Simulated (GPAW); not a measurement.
Entries from a set of simulations; values are calculated unless marked as measured. Some values are withheld and marked by numbers in brackets.

```cif
data_cdcl2
_symmetry_space_group_name_H-M 'P 1'
_symmetry_Int_Tables_number 1
_cell_length_a 3.8235
_cell_length_b 3.8235
_cell_length_c 17.8749
_cell_angle_alpha 90.000
_cell_angle_beta 90.000
_cell_angle_gamma 90.000
_cell_volume 261.31
loop_
_atom_site_label
_atom_site_type_symbol
_atom_site_fract_x
_atom_site_fract_y
_atom_site_fract_z
_atom_site_occupancy
Cl1 Cl 0.50000 0.00000 0.58644 1
Cd2 Cd 0.50000 0.50000 0.50000 1
Cl3 Cl 0.00000 0.50000 0.41356 1
_calc_subject 'Bands by layer and vacuum level of monolayer CdCl2'
_calc_method 'DFT, PBEsol, PAW datasets of GPAW, plane waves, scalar-relativistic'
_calc_program 'GPAW 26.7.0'
_calc_settings_of_one_run 'cutoff 420 eV, 8×8×1 k-mesh, Fermi-Dirac occupations, smearing width 0.02 eV, gpaw pw, DOS method Gaussian, spectral half width 0.1 eV, supercell matrix ([1, 0, 0], [0, 1, 0], [0, 0, 1]), primitive lattice ([3.823486, 0.0, 0.0], [0.0, 3.823486, 0.0], [0.0, 0.0, 17.874857]) Å, weights of the smooth orbitals' Fourier coefficients, renormalised'
_calc_cost '4 runs, 2.8 min in all on 4 MPI ranks of Arm Neoverse V1, shared host (the runs of this entry)'
_calc_notes 'Spin–orbit coupling is left out, which matters for the heavy atoms here. The affinity uses the Kohn–Sham gap, which is too small, so the true affinity is lower and the true ionisation potential usually higher.'
_calc_ionisation_potential '[1]'
_calc_electron_affinity_kohn_sham '[2]'
```

Fill in the bracketed values.

[1] ionisation potential (CdCl2): 7.85 eV. The valence top of monolayer CdCl2 lies 7.85 eV below the vacuum and the lowest empty level 4.19 eV.
[2] electron affinity (Kohn–Sham) (CdCl2): 4.19 eV. The valence top of monolayer CdCl2 lies 7.85 eV below the vacuum and the lowest empty level 4.19 eV.

[Logs are printed without paths, hosts, clocks, repeated set-up lines and the standing remarks that a program may print on its own settings, such as how far it seeks lower states.]

[Hosts, paths, dates, database ids (printed as entryN), source tags and the programs' standing remarks are cut or masked in the printed files.]

[Maps of the electrostatic potential energy from the unnamed code leave out the sawtooth potential of an applied field or a dipole correction, so their vacuum need not be flat; work functions include it.]
